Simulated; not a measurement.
Entries from a set of simulations; values are calculated unless marked as measured.

```json
{"subject": "How Ir (Iridium, Fm-3m) expands on warming", "lattice_ang": [[0.0, 1.9052, 1.9052], [1.9052, 0.0, 1.9052], [1.9052, 1.9052, 0.0]], "atoms": [["Ir", 0.0, 0.0, 0.0]], "method": "DFT LDA, scalar-relativistic, plane waves, PAW; PAW set soft_1", "program": "unnamed code", "settings_of_one_run": "cutoff 487.2 eV, 20×20×20 k-mesh, Methfessel-Paxton occupations, smearing width 0.2 eV, search for lower states off, highest temperature 1200 K, 4×4×4 q-mesh, PAW set soft 1", "cost": "4 runs, 9.5 min in all on 8 threads of Arm Neoverse V1, shared host (the runs of this entry)", "notes": "The database entry behind the starting cell differs from later determinations by our own check (0.1 to 0.3 % short, probably kX units). The program’s warnings: thermal expansion settings. C_P at room temperature is 99 % of the classical 3R an atom. In this metal the study includes the electrons’ free energy, which adds a term that grows with temperature, so the heat capacities need not level off at 3R.", "results": {"settings_of_these_figures": "LDA, 487.2 eV, k 20×20×20, q 4×4×4", "volume_expansion_coefficient_at_298_k": "18.21 1e-6/K", "c_p_at_298_k": "24.77 J/mol-atom/K", "entropy_at_298_k": "34.85 J/mol-atom/K", "isothermal_bulk_modulus_at_298_k": "392.9 GPa", "grueneisen_parameter_at_298_k": "2.452", "volume_at_298_k": "13.91 Å³/atom", "principal_linear_expansion_coefficients_at_298_k": "6.07, 6.07, 6.07 1e-6/K"}}
```

[Logs are printed without paths, hosts, clocks, repeated set-up lines and the standing remarks that a program may print on its own settings, such as how far it seeks lower states.]

[Hosts, paths, dates, database ids (printed as entryN), source tags and the programs' standing remarks are cut or masked in the printed files.]

[A step with changed settings may run another functional than the one named; its input shows which.]
